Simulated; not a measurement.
## InS (Pnnm): G0W0 under other settings

A base run on InS (Pnnm), then changed inputs.

Method: G0W0 on LDA, plane waves, PAW.

Report form: the programs' logs are mostly left out.

The database entry behind the starting cell differs from later determinations by our own check (old, unrefined inner coordinates), so it need not match the best structure at ambient conditions.

## 1. The starting structure

The structure is orthorhombic, space group Pnnm (No. 58). The conventional cell has a = 4.443 Å, b = 10.642 Å, c = 3.940 Å, α = 90.00°, β = 90.00°, γ = 90.00°. In has 3 S at 2.56 to 2.58 Å and 1 In at 2.80 Å nearest. S has 3 In at 2.56 to 2.58 Å nearest. Farther neighbours and most contacts between anions are not listed.

The cell and positions come from the Crystallography Open Database and are kept as given unless a step says otherwise. The default PAW set here is soft_2. Its files were made with PBE.

## 2. The base run: 4×2×4 mesh, 474 empty bands, screening to 108 eV

Now the one-shot GW correction: screening in the RPA, then the self-energy of the levels asked for.

Contents of input.yaml:

```yaml
crystal:
  lattice:
    - [4.443, 0.0, 0.0]
    - [0.0, 10.642, 0.0]
    - [0.0, 0.0, 3.94]
  atoms:
    - { symbol: In, position: [0.125, 0.121, 0.0] }
    - { symbol: In, position: [0.875, 0.879, 0.0] }
    - { symbol: In, position: [0.625, 0.379, 0.5] }
    - { symbol: In, position: [0.375, 0.621, 0.5] }
    - { symbol: S, position: [0.995, 0.355, 0.0] }
    - { symbol: S, position: [0.005, 0.645, 0.0] }
    - { symbol: S, position: [0.495, 0.145, 0.5] }
    - { symbol: S, position: [0.505, 0.855, 0.5] }
kpoints:
  mp_grid: { grid: [4, 2, 4] }
hamiltonian:
  xc: lda
scf:
  occupations: { method: fixed }
gw:
  n_empty_bands: 474
  ecut_chi: 108
  qp_bands: [v2, c2]
  qp_kpoints: band_edges
  screening: { model: contour_deformation }
```

On the command line:

```sh
> dft run input.yaml --threads 3 --pin off --max-ram 92160MiB --backend cuda --events-out ev --progress --plain --runs-dir out --devices 1 --max-vram 13GiB  # rebuilt from the run's record
```

Wall time 28 s (1 × NVIDIA H100 80GB HBM3 (shared by 6 runs) with 3 threads of AMD EPYC 7R13 (Zen 3), shared host); peak memory 2.3 GiB; 43 s of CPU time.

This step gave:

```yaml
bands_summed: 512
rpa_eps_infinity_on_this_mesh_eigenvalues: 9.072, 9.362, 16.20
plane_waves_in_the_screening_matrix: 475
q_points_in_the_mesh: 32
g0w0_gap_on_the_mesh: 1.680 eV
k_of_the_valence_top: -0.5, -0.5, 0
k_of_the_conduction_bottom: 0, -0.5, 0
starting_gap_on_the_mesh: 1.026 eV
z_at_the_valence_top: 0.7504
z_at_the_conduction_bottom: 0.7622
least_direct_g0w0_gap_on_the_computed_points: 2.474 eV
```

The gap on the mesh goes from 1.03 eV to 1.68 eV, a correction of +0.65 eV, though a band edge has moved to another state.

## 3. Variant: all filled levels at the zone centre

Changes to input.yaml since step 2:

```diff
@@ -21,6 +21,6 @@
 gw:
-  n_empty_bands: 474
-  ecut_chi: 108
-  qp_bands: [v2, c2]
-  qp_kpoints: band_edges
+  n_empty_bands: 423
+  ecut_chi: 100
+  qp_bands: [lowest, c2]
+  qp_kpoints: [[0, 0, 0]]
   screening: { model: contour_deformation }
```

Run time: 30 s. Hardware: 1 × NVIDIA H100 80GB HBM3 (shared by 6 runs) with 3 threads; peak memory 1.8 GiB.

Absolute levels on the run's own zero. QP, by row:

```
k index  band  KS (eV)  Sigma_x (eV)  Sigma_c (eV)  Vxc (eV)       Z  QP linearised (eV)  QP (eV)  source          doubts
      0     1   -7.084        -38.78         7.333    -30.15  0.6637               -8.46    -8.38    root                
      0     2   -7.008        -38.88          7.31    -30.25  0.6661              -8.403   -8.325    root                
      0     3   -6.854        -41.21         7.025    -32.61  0.6925              -8.585   -8.433    root  energies_apart
      0     4   -6.691        -41.13         6.966    -32.59  0.6929              -8.426   -8.272    root  energies_apart
      0     5   -6.667        -41.56         6.962    -32.97   0.698              -8.444   -8.296    root  energies_apart
      0     6   -6.659        -41.56         6.953    -32.99  0.6979              -8.435   -8.283    root  energies_apart
      0     7   -6.644        -41.67         6.953    -33.08  0.6989               -8.43   -8.285    root  energies_apart
      0     8   -6.615        -41.74         6.938    -33.15  0.6999              -8.415   -8.268    root  energies_apart
      0     9   -6.604        -41.55           6.9    -33.02  0.6978              -8.405   -8.235    root  energies_apart
      0    10   -6.598        -41.58         6.901    -33.05  0.6983                -8.4   -8.234    root  energies_apart
      0    11   -6.584        -41.86         6.929    -33.27  0.6999              -8.389   -8.244    root  energies_apart
      0    12   -6.574        -41.56         6.905    -33.02  0.6977              -8.365   -8.205    root  energies_apart
      0    13   -6.556        -41.43         6.907    -32.92  0.6966               -8.32   -8.166    root  energies_apart
      0    14   -6.546        -41.83           6.9    -33.29  0.7007              -8.355    -8.19    root  energies_apart
      0    15   -6.545        -41.89         6.896    -33.33  0.7011              -8.362   -8.204    root  energies_apart
      0    16   -6.436        -41.52          6.91       -33   0.699              -8.176   -8.047    root  energies_apart
      0    17   -6.424        -41.98         6.849    -33.48  0.7036              -8.236   -8.079    root  energies_apart
      0    18   -6.372         -42.2         6.843    -33.69  0.7045              -8.194   -8.037    root  energies_apart
      0    19   -6.366        -41.75         6.852    -33.26  0.7057              -8.156   -8.009    root  energies_apart
      0    20   -6.301        -41.76         6.861    -33.26  0.7052              -8.073   -7.938    root  energies_apart
      0    21   -5.926        -23.77         7.896    -15.91  0.5691              -5.896   -5.896    root   z_under_floor
      0    22   -5.427        -23.88         7.662    -16.21   0.583              -5.436   -5.436    root   z_under_floor
      0    23    -4.43        -26.93         7.218    -19.42   0.631              -4.731   -4.726    root                
      0    24   -3.643        -27.56         6.967    -20.29  0.6502               -3.94   -3.936    root                
      0    25    1.672        -18.04         3.455    -14.38  0.7004               1.473    1.473    root                
      0    26    2.775        -16.61           3.5    -12.86  0.6615               2.533    2.535    root                
      0    27     2.95        -17.89         2.967    -14.74  0.7061               2.767    2.768    root                
      0    28    3.625        -17.05         2.227    -14.67  0.7338               3.473    3.473    root                
      0    29    4.517        -17.02         2.904    -13.84  0.6883               4.239     4.24    root                
      0    30    4.598        -17.53         2.832     -14.4  0.6952               4.306    4.309    root                
      0    31    4.623        -17.31          2.19    -14.95  0.7001               4.447    4.448    root                
      0    32    5.082        -17.69         2.565    -14.88  0.7041               4.837    4.839    root                
      0    33    5.114        -16.15         2.337    -13.58  0.6998               4.883    4.885    root                
      0    34    5.123        -17.93         2.647    -14.99  0.7102               4.829    4.832    root                
      0    35     5.67        -17.96         2.455    -15.22  0.7199                5.39    5.392    root                
      0    36    6.162        -17.62         2.235    -15.12  0.7233               5.899      5.9    root                
      0    37    6.284         -18.4         2.263    -15.89  0.7293               6.034    6.035    root                
      0    38    6.508        -16.41         1.316    -14.95  0.7395               6.368    6.368    root                
      0    39     8.62        -11.71        -3.173    -15.35  0.7661               9.089    9.086    root                
      0    40    9.773        -11.85        -3.682    -16.02  0.7384               10.26    10.25    root
```

Against the base:

```
              setting        base       variant
          empty bands         474           423
screening cutoff (eV)         108           100
         levels asked    v2 to c2  lowest to c2
         points asked  band edges   [[0, 0, 0]]
```

## 4. Variant: coarser q mesh

Changes to input.yaml since step 3:

```diff
@@ -23,4 +23,5 @@
   ecut_chi: 100
-  qp_bands: [lowest, c2]
-  qp_kpoints: [[0, 0, 0]]
+  qp_bands: [v2, c2]
+  qp_kpoints: band_edges
   screening: { model: contour_deformation }
+  q_mesh: [2, 1, 2]
```

The job ended after 17 s (1 × NVIDIA H100 80GB HBM3 (shared by 6 runs) with 3 threads; peak memory 1.8 GiB).

Against the base:

```
              setting  base    variant
          empty bands   474        423
screening cutoff (eV)   108        100
               q mesh     -  [2, 1, 2]
```

```csv
quantity,variant,base
starting gap on the mesh,1.026,1.026
G0W0 gap on the mesh,1.718,1.680
least direct G0W0 gap on the computed points,2.495,2.474
Z at the valence top,0.741,0.750
Z at the conduction bottom,0.758,0.762
```

## 5. Summary of results

```json
{
  "base": "1.68 eV, 28 s",
  "all filled levels at the zone centre": "direct gap at the listed points 2.72 eV, 30 s",
  "coarser q mesh": "1.72 eV, 17 s"
}
```

What this shows: All filled levels at the zone centre: only the listed points were computed; the least direct gap there is 2.72 eV, with empty bands, screening cutoff, levels asked and points asked changed against the base. Coarser q mesh: the gap moves by +0.04 eV; such settings are too crude to quote. The variant differs from the base in empty bands, screening cutoff and q mesh together, so the change can't be laid to one of them. All runs here use a coarse mesh and modest cutoffs; they test settings and are not final values. The 4×2×4 mesh is coarse for this cell (its supercell is 16 Å along the shortest edge). The RPA ε∞ on it, from the LDA start, is 9.07, 9.36 and 16.20; such meshes misread the long-range screening, most where the gap is narrow. The many-body steps are scalar-relativistic: spin-orbit coupling is not in them.

[Paths, hosts, dates, memory and timing lines, banners, echoed tables and standing remarks are left out of the program output.]

[Logs are printed without paths, hosts, clocks, repeated set-up lines and the standing remarks that a program may print on its own settings, such as how far it seeks lower states.]

[Runs of the session that timed out or met a known fault of the program may be left out.]

[Cells called generated may have been cut or substituted from an entry of the Crystallography Open Database or the Materials Project.]

[Hosts, paths, dates, database ids (printed as entryN), source tags and the programs' standing remarks are cut or masked in the printed files.]
